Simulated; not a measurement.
# Se_F-Sr_Li (0) in a 54-atom cell of LiF (Fm-3m)

Wanted: the geometry of Se_F-Sr_Li at charge 0 in LiF (Fm-3m), and the states that it brings. We take a cell of 54 host atoms with 1 F and 1 Li taken out and 1 Se and 1 Sr put in.

Calculated with an electronic-structure code; plane-wave PAW DFT, PBEsol; relaxation and single points of a defect supercell.

### Step 1. Set-up

The cell holds 54 atoms: 26 Li, 26 F, 1 Se and 1 Sr. Its edges and angles: a = 8.499 Å, b = 8.499 Å, c = 8.499 Å, α = 60.0°, β = 60.0°, γ = 60.0°. It derives from LiF (space group Fm-3m). Nearest the centre at fractional (0.417, 0.583, 0.583): Se28 at 1.00 Å, Sr35 at 1.00 Å, Li33 at 2.24 Å, Li29 at 2.24 Å, F16 at 2.24 Å, F12 at 2.24 Å, Li51 at 2.24 Å, Li47 at 2.24 Å.

As a file:

```xyz
54
Lattice="0.0000 6.0099 6.0099 6.0099 0.0000 6.0099 6.0099 6.0099 0.0000" Properties=species:S:1:pos:R:3 pbc="T T T"
Li    0.0000    0.0000    0.0000
F     2.0033    2.0033    2.0033
Li    2.0033    2.0033    0.0000
F     4.0066    4.0066    2.0033
Li    4.0066    4.0066    0.0000
F     6.0099    6.0099    2.0033
Li    2.0033    0.0000    2.0033
F     4.0066    2.0033    4.0066
Li    4.0066    2.0033    2.0033
F     6.0099    4.0066    4.0066
Li    6.0099    4.0066    2.0033
F     8.0132    6.0099    4.0066
Li    4.0066    0.0000    4.0066
F     6.0099    2.0033    6.0099
Li    6.0099    2.0033    4.0066
F     8.0132    4.0066    6.0099
Li    8.0132    4.0066    4.0066
F    10.0165    6.0099    6.0099
Li    0.0000    2.0033    2.0033
F     2.0033    4.0066    4.0066
Li    2.0033    4.0066    2.0033
F     4.0066    6.0099    4.0066
Li    4.0066    6.0099    2.0033
F     6.0099    8.0132    4.0066
Li    2.0033    2.0033    4.0066
F     4.0066    4.0066    6.0099
Li    4.0066    4.0066    4.0066
Se    6.0099    6.0099    6.0099
Li    6.0099    6.0099    4.0066
F     8.0132    8.0132    6.0099
Li    4.0066    2.0033    6.0099
F     6.0099    4.0066    8.0132
Li    6.0099    4.0066    6.0099
F     8.0132    6.0099    8.0132
Sr    8.0132    6.0099    6.0099
F    10.0165    8.0132    8.0132
Li    0.0000    4.0066    4.0066
F     2.0033    6.0099    6.0099
Li    2.0033    6.0099    4.0066
F     4.0066    8.0132    6.0099
Li    4.0066    8.0132    4.0066
F     6.0099   10.0165    6.0099
Li    2.0033    4.0066    6.0099
F     4.0066    6.0099    8.0132
Li    4.0066    6.0099    6.0099
F     6.0099    8.0132    8.0132
Li    6.0099    8.0132    6.0099
F     8.0132   10.0165    8.0132
Li    4.0066    4.0066    8.0132
F     6.0099    6.0099   10.0165
Li    6.0099    6.0099    8.0132
F     8.0132    8.0132   10.0165
Li    8.0132    8.0132    8.0132
F    10.0165   10.0165   10.0165
```

Known beforehand: the electronic dielectric constant, 2.09, and the static one, 9.46, from a response run on this crystal (DFPT, PBEsol) at that run's own cell.

The cell's shortest repeat is 8.5 Å.

### Step 2. Relaxing the atoms, PBEsol

Each atom starts 0.05 Å or so off its site in a random direction: a symmetric start keeps its symmetry, and would miss off-centre moves and Jahn–Teller distortions. Forces are taken at one point at (¼, ¼, ¼).

q0.relax/input.yaml reads:

```yaml
crystal:
  lattice:
    - [0.0, 2.00329385, 2.00329385]
    - [2.00329385, 0.0, 2.00329385]
    - [2.00329385, 2.00329385, 0.0]
  atoms:
    - { symbol: Li, position: [0.0, 0.0, 0.0] }
    - { symbol: F, position: [0.5, 0.5, 0.5] }
  supercell: [3, 3, 3]
  defects:
    - { substitution: { at: 27, symbol: Se } }
    - { substitution: { at: 34, symbol: Sr } }
basis:
  ecutwfc: 420
  xc_grid: 2
hamiltonian:
  xc: pbesol
  pseudopotentials: { kind: paw, paw: { folder: soft_1 }, xc_functional: pbe }
kpoints:
  mp_grid: { grid: [1, 1, 1], shift: [0.25, 0.25, 0.25] }
scf:
  occupations: { method: fixed }
  max_iter: 100
output:
  forces: true
  charged_corrections:
    epsilon: 2.09
    static_epsilon: 9.46
    defect_position: [0.416667, 0.583333, 0.583333]
relax:
  f_tol: 0.02
  max_steps: 80
  random_displacement: { amplitude: 0.05, seed: 5768 }
checkpoint:
  write: "../q0.relax.run"
  compress: false
  write_wavefunctions: true
  write_every: 100000
```

Launch:

```
$ dft run input.yaml --threads 4 --pin off --max-ram 7536MiB --backend cpu --events-out ev --progress --plain --runs-dir out
```

Numbers of over 12 decimals in the logs are rounded to 6 here.

Log:

```text
[... repeated set-up lines and file paths are left out, and long positions are rounded to six places ...]
Engine: dft, aarch64-unknown-linux-gnu
Pseudopotentials: kind: paw
Pseudopotential: Li, paw, valence charge 3, recommended cutoff 420 eV (normal), soft_1/Li.paw
Pseudopotential: F, paw, valence charge 7, recommended cutoff 420 eV (normal), soft_1/F.paw
Pseudopotential: Se, paw, valence charge 16, recommended cutoff 420 eV (normal), soft_1/Se.paw
Pseudopotential: Sr, paw, valence charge 10, recommended cutoff 420 eV (normal), soft_1/Sr.paw
Functional definition: PBEsol
  exchange = pbesol_x
  correlation = pbesol_c
Crystal: 54 atoms, lattice volume = 434.138 Å³
Basis set: ecut = 420 eV, 8441 PW (Γ), exchange–correlation on 120×120×120 points (8 copies of the dense FFT grid, shifted against one another)
Bands: 197, of which v1, the nominal top of the filled ones, is band 143 counted from 1 (142 counted from 0)
Symmetry: 1 space group operations
k-points: 1
Non-local potential: Li, projectors of the file, l = 0: 3, l = 1: 2, l = 2: 1
Non-local potential: F, projectors of the file, l = 0: 2, l = 1: 2, l = 2: 1
Non-local potential: Se, projectors of the file, l = 0: 2, l = 1: 2, l = 2: 3, l = 3: 1
Non-local potential: Sr, projectors of the file, l = 0: 3, l = 1: 2, l = 2: 2
PAW form: soft (Blöchl's): semilocal exchange-correlation on the pseudo side does not see the compensation charge
PAW frozen core: F, regenerated for the run's functional, and the local potential with it (the file was generated under x = pbe(κ = 0.804, μ = 0.219515), c = pbe(β = 0.066725))
PAW frozen core: Se, regenerated for the run's functional, and the local potential with it (the file was generated under x = pbe(κ = 0.804, μ = 0.219515), c = pbe(β = 0.066725))
PAW frozen core: Sr, regenerated for the run's functional, and the local potential with it (the file was generated under x = pbe(κ = 0.804, μ = 0.219515), c = pbe(β = 0.066725))
PAW one-centre angular grid: Li, 110 points (default); XC on 64 Gauss nodes
PAW one-centre angular grid: F, 110 points (default); XC on 64 Gauss nodes
PAW one-centre angular grid: Se, 590 points (default); XC on 64 Gauss nodes
PAW one-centre angular grid: Sr, 110 points (default); XC on 64 Gauss nodes
Initial density: superposition of atomic densities (chi_scale 0.1, normalization cell, long waves kept (reshape's long-wave potential 0.17 eV rms))
Initial wavefunctions: pseudopotential atomic-orbital guess
Functional: x = pbesol(κ = 0.804, μ = 0.123457), c = pbesol(β = 0.046)
SCF iter   1: F=—  HF=-35107.556190 eV  |F-HF|=—  |Δ(HF+E_count)|=         —  Δρ=1.16e-1  dr2=1.19e2  ethr=3.10e-3  ⟨swp⟩=7.0  Hψ=899  notcnv=0  defer=52
preconditioner: auto → Resta (q_TF=auto, 2.545 Å⁻¹)  ε∞=3.0  [insulator: Δε(μ)=0.919 eV  Ē_g=18.402 eV  n_scr=112 (ndim 8)  ℏωp=26.3 eV  f_vac=0.000  ε∞_Penn≈3.0]
SCF iter   2: F=—  HF=-35078.296748 eV  |F-HF|=—  |Δ(HF+E_count)|=    2.93e1  Δρ=5.29e-2  dr2=1.73e1  ethr=3.10e-3  ⟨swp⟩=5.0  Hψ=440  notcnv=0  defer=51
SCF iter   3: F=—  HF=-35073.444774 eV  |F-HF|=—  |Δ(HF+E_count)|=    4.85e0  Δρ=2.24e-2  dr2=3.45e0  ethr=3.10e-3  ⟨swp⟩=4.0  Hψ=359  notcnv=0  defer=50
SCF iter   4: F=—  HF=-35072.406084 eV  |F-HF|=—  |Δ(HF+E_count)|=    1.04e0  Δρ=7.32e-3  dr2=2.77e-1  ethr=1.21e-3  ⟨swp⟩=4.0  Hψ=365  notcnv=0  defer=50
SCF iter   5: F=—  HF=-35072.366493 eV  |F-HF|=—  |Δ(HF+E_count)|=   3.96e-2  Δρ=3.16e-3  dr2=3.06e-2  ethr=9.67e-5  ⟨swp⟩=4.0  Hψ=328  notcnv=0  defer=52
SCF iter   6: F=—  HF=-35072.360836 eV  |F-HF|=—  |Δ(HF+E_count)|=   5.66e-3  Δρ=1.34e-3  dr2=5.30e-3  ethr=1.07e-5  ⟨swp⟩=3.0  Hψ=296  notcnv=0  defer=52
SCF iter   7: F=—  HF=-35072.359956 eV  |F-HF|=—  |Δ(HF+E_count)|=   8.81e-4  Δρ=3.56e-4  dr2=4.62e-4  ethr=1.85e-6  ⟨swp⟩=2.0  Hψ=342  notcnv=0  defer=52
SCF iter   8: F=—  HF=-35072.359986 eV  |F-HF|=—  |Δ(HF+E_count)|=   3.00e-5  Δρ=1.20e-4  dr2=5.24e-5  ethr=1.62e-7  ⟨swp⟩=2.0  Hψ=291  notcnv=0  defer=52
SCF iter   9: F=-35072.359956 eV  HF=-35072.359956 eV  |F-HF|=6.56e-8  |Δ(HF+E_count)|=   2.94e-5  Δρ=3.17e-5  dr2=3.80e-6  ethr=3.50e-9  ⟨swp⟩=5.0  Hψ=773  notcnv=0
SCF 1 converged in 9 iterations: F = -35072.359956 eV  dr2 = 3.80e-6
  greatest PAW one-centre occupation: 1.000 electrons in one spin orbital (limit 2), on the Li atom at site 32 (counted from 0), in its partial waves of l = 0
relax step   1: F+E_penalty+E_count = -35072.35995643 eV  Δ(F+E_penalty+E_count) = +0.000e0 eV  max|allowed force component| = 1.837e1 eV/Å  Δτ_max = 0.0000 Å  (9 SCF iters, dr2 threshold 1.00e-5 eV, accepted)
[... the SCF cycles and remarks between the steps are left out from here to the last step ...]
relax step   2: F+E_penalty+E_count = -35078.69378167 eV  Δ(F+E_penalty+E_count) = -6.334e0 eV  max|allowed force component| = 5.377e0 eV/Å  Δτ_max = 0.1976 Å  (7 SCF iters, dr2 threshold 1.00e-4 eV, accepted)
relax step   3: F+E_penalty+E_count = -35082.07436770 eV  Δ(F+E_penalty+E_count) = -3.381e0 eV  max|allowed force component| = 1.957e0 eV/Å  Δτ_max = 0.2000 Å  (6 SCF iters, dr2 threshold 1.00e-4 eV, accepted)
relax step   4: F+E_penalty+E_count = -35082.70029209 eV  Δ(F+E_penalty+E_count) = -6.259e-1 eV  max|allowed force component| = 3.392e-1 eV/Å  Δτ_max = 0.1685 Å  (6 SCF iters, dr2 threshold 1.00e-4 eV, accepted)
relax step   5: F+E_penalty+E_count = -35082.74328998 eV  Δ(F+E_penalty+E_count) = -4.300e-2 eV  max|allowed force component| = 2.905e-1 eV/Å  Δτ_max = 0.2000 Å  (6 SCF iters, dr2 threshold 7.19e-6 eV, accepted)
relax step   6: F+E_penalty+E_count = -35082.77007004 eV  Δ(F+E_penalty+E_count) = -2.678e-2 eV  max|allowed force component| = 1.201e-1 eV/Å  Δτ_max = 0.2000 Å  (6 SCF iters, dr2 threshold 5.27e-6 eV, accepted)
relax step   7: F+E_penalty+E_count = -35082.77869937 eV  Δ(F+E_penalty+E_count) = -8.629e-3 eV  max|allowed force component| = 2.802e-2 eV/Å  Δτ_max = 0.0443 Å  (6 SCF iters, dr2 threshold 2.47e-6 eV, accepted)
relax step   8: F+E_penalty+E_count = -35082.77911426 eV  Δ(F+E_penalty+E_count) = -4.149e-4 eV  max|allowed force component| = 2.510e-2 eV/Å  Δτ_max = 0.0235 Å  (7 SCF iters, accepted)
relax step   9: F+E_penalty+E_count = -35082.77917830 eV  Δ(F+E_penalty+E_count) = -6.404e-5 eV  max|allowed force component| = 3.568e-2 eV/Å  Δτ_max = 0.0354 Å  (7 SCF iters, accepted)
relax step  10: F+E_penalty+E_count = -35082.77972823 eV  Δ(F+E_penalty+E_count) = -5.499e-4 eV  max|allowed force component| = 2.993e-2 eV/Å  Δτ_max = 0.0173 Å  (5 SCF iters, dr2 threshold 1.02e-6 eV, accepted)
relax step  11: F+E_penalty+E_count = -35082.77985560 eV  Δ(F+E_penalty+E_count) = -1.274e-4 eV  max|allowed force component| = 1.722e-3 eV/Å  Δτ_max = 0.0037 Å  (5 SCF iters, dr2 threshold 6.30e-7 eV, accepted)
iter 1 solved again at ethr=1.68e-11 eV; its pass at ethr=3.10e-3 eV (dr2=4.81e-8 eV) is discarded
SCF iter   1: F=—  HF=-35082.779860 eV  |F-HF|=—  |Δ(HF+E_count)|=         —  Δρ=4.37e-6  dr2=4.81e-8  ethr=1.68e-11  ⟨swp⟩=1.0  Hψ=457  notcnv=0  defer=50
SCF iter   2: F=-35082.779856 eV  HF=-35082.779856 eV  |F-HF|=1.06e-8  |Δ(HF+E_count)|=   4.14e-6  Δρ=1.91e-6  dr2=1.15e-8  ethr=1.68e-11  ⟨swp⟩=3.0  Hψ=487  notcnv=0
SCF 12 converged in 2 iterations: F = -35082.779856 eV  dr2 = 1.15e-8
relax step  12: F+E_penalty+E_count = -35082.77985562 eV  Δ(F+E_penalty+E_count) = -1.847e-8 eV  max|allowed force component| = 1.742e-3 eV/Å  Δτ_max = 0.0000 Å  (2 SCF iters, accepted)
NSCF: frozen V_eff on 1 k-points
the band table was solved once a step of the walk had ended and its energy, with any forces and stress, was formed, with the checks that follow a solve (961 applications of the Hamiltonian). They found nothing against the state; [...]
SCF converged after 2 iterations
Free energy (F): -35082.779856 eV
Harris-Foulkes:  -35082.779856 eV  (|F-HF|=1.06e-8)
Internal energy: -35082.779856 eV  (E = F + TS)
E sigma→0 (E₀):  -35082.779856 eV
Fermi energy:    6.098634 eV
--- Per-component energies (eV) ---
  E_band       = -3230.419957
  E_kinetic    = 6001.971063
  E_local      = -19546.757714  (includes V_loc(G=0)·N_el)
  E_nonlocal   = 1661.833128
  E_hartree    = 7181.747073
  E_xc         = -2506.334657
  E_vxc        = -3150.604120  (∫ρ·V_xc dr)
  E_paw        = -10474.260835  (= ΣΔE_a)
  E_vpaw       = -2560.379345  (= ΣTr[D̂ρ^β])
  E_aug_tail   = 0.024614  (compensation charges beyond the density's cutoff)
  E_ewald      = -17403.248836
  E_core_change = 2.246309  (= ΣΔE_core)
  E_smearing   = -0.000000  (= −TS)
  E_closure    = -0.000000  (closes the sum)
  Σ components = -35082.779856   (vs F -35082.779856, Δ=0.00e0)
--- Forces (eV/Å), atoms counted from 1 ---
  atom   1  Li     0.00037621     0.00032732    -0.00029720
  atom   2  F      0.00024376    -0.00057810    -0.00006794
  [... 9 atoms left out ...]
  atom  12  F     -0.00033456    -0.00083446     0.00141855
  [... 3 atoms left out ...]
  atom  16  F     -0.00007106     0.00042064    -0.00076523
  [... 11 atoms left out ...]
  atom  28  Se    -0.00041008    -0.00018191    -0.00138599
  atom  29  Li     0.00009852     0.00059063     0.00008392
  atom  30  F     -0.00047827     0.00109340     0.00030129
  [... 2 atoms left out ...]
  atom  33  Li     0.00023074    -0.00066034     0.00021948
  atom  34  F      0.00138327     0.00104211    -0.00173969
  atom  35  Sr     0.00029671    -0.00076767     0.00123680
  [... 11 atoms left out ...]
  atom  47  Li    -0.00029767     0.00073779     0.00081863
  [... 3 atoms left out ...]
  atom  51  Li    -0.00032291    -0.00051999     0.00148829
  [... 3 atoms left out ...]
  max |Σ_I F_I| component: 1.17e-4 eV/Å
--- Band table (eV) ---
  k-point 0: bands = ["-38.2684", "-38.2484", "-38.2172", "-38.2037", [... 189 left out ...] "18.9995", "19.2196", "19.3620", "19.4054"]
--- Relaxed structure (12 steps of the walk, 12 accepted, 0 SCFs on fresh bases) ---
  F+E_penalty+E_count = -35082.77985562 eV   max|allowed force component| = 1.742e-3 eV/Å
  atoms:
    - { symbol: Li, position: [-0.012604, 0.005409, 0.020297] }
    - { symbol: F, position: [0.165601, 0.166180, 0.168705] }
    [... 9 atoms left out ...]
    - { symbol: F, position: [0.152545, 0.477975, 0.850829] }
    [... 3 atoms left out ...]
    - { symbol: F, position: [0.156374, 0.841610, 0.472936] }
    [... 11 atoms left out ...]
    - { symbol: Se, position: [0.531602, 0.451030, 0.484798] }
    - { symbol: Li, position: [0.300718, 0.320673, 0.687653] }
    - { symbol: F, position: [0.520261, 0.476229, 0.850485] }
    [... 2 atoms left out ...]
    - { symbol: Li, position: [0.323757, 0.680332, 0.316260] }
    - { symbol: F, position: [0.530560, 0.841296, 0.471439] }
    - { symbol: Sr, position: [0.318846, 0.685839, 0.678965] }
    [... 11 atoms left out ...]
    - { symbol: Li, position: [0.695311, 0.320790, 0.683536] }
    [... 3 atoms left out ...]
    - { symbol: Li, position: [0.681518, 0.678916, 0.314753] }
    [... 3 atoms left out ...]
```

Elapsed: 44 s, on 4 threads of Arm Neoverse V1, shared host; peak memory 0.87 GiB; 2.7 min of CPU time.

The steps of the relaxation:

```csv
step,energy less that of the first step (eV),largest force component (eV/Å)
1,0.0000,18.3657
2,-6.3338,5.3771
3,-9.7144,1.9568
4,-10.3403,0.3392
5,-10.3833,0.2905
6,-10.4101,0.1201
7,-10.4187,0.0280
8,-10.4192,0.0251
9,-10.4192,0.0357
10,-10.4198,0.0299
11,-10.4199,0.0017
12,-10.4199,0.0017
```

The atoms that moved most (Å, from the sites as typed, ahead of the random displacement, the mean shift of all atoms taken out):

```csv
atom,dx,dy,dz,length
Li45,-0.385,-0.394,0.396,0.678
Se28,-0.386,0.094,-0.105,0.411
F18,0.397,0.035,-0.045,0.401
Li41,0.132,-0.236,0.240,0.361
F22,-0.110,-0.043,-0.264,0.289
F40,-0.090,0.268,0.052,0.288
Li29,0.049,-0.075,-0.273,0.287
Li47,0.025,0.269,0.096,0.287
```

The largest force component ends at 0.0017 eV/Å, within the tolerance of 0.02 eV/Å. The energy fell by 10.42 eV, counted from the randomly displaced start.

The atoms nearest to the centre after the run:

```csv
atom,distance (Å)
Sr35,1.191
Se28,1.395
Li33,2.393
F16,2.399
F34,2.401
Li51,2.403
F12,2.425
F30,2.427
Li29,2.467
Li47,2.479
```

[end of part 1 of 2]

[Logs are printed without paths, hosts, clocks, repeated set-up lines and the standing remarks that a program may print on its own settings, such as how far it seeks lower states.]

[Hosts, paths, dates, database ids (printed as entryN), source tags and the programs' standing remarks are cut or masked in the printed files.]

[A defect's name tells the site on which it was built; relaxed atoms can leave that site.]

[For some hosts the program warned that the k-mesh of the response run may be too coarse for force constants and the static dielectric constant; such warnings are not shown here.]
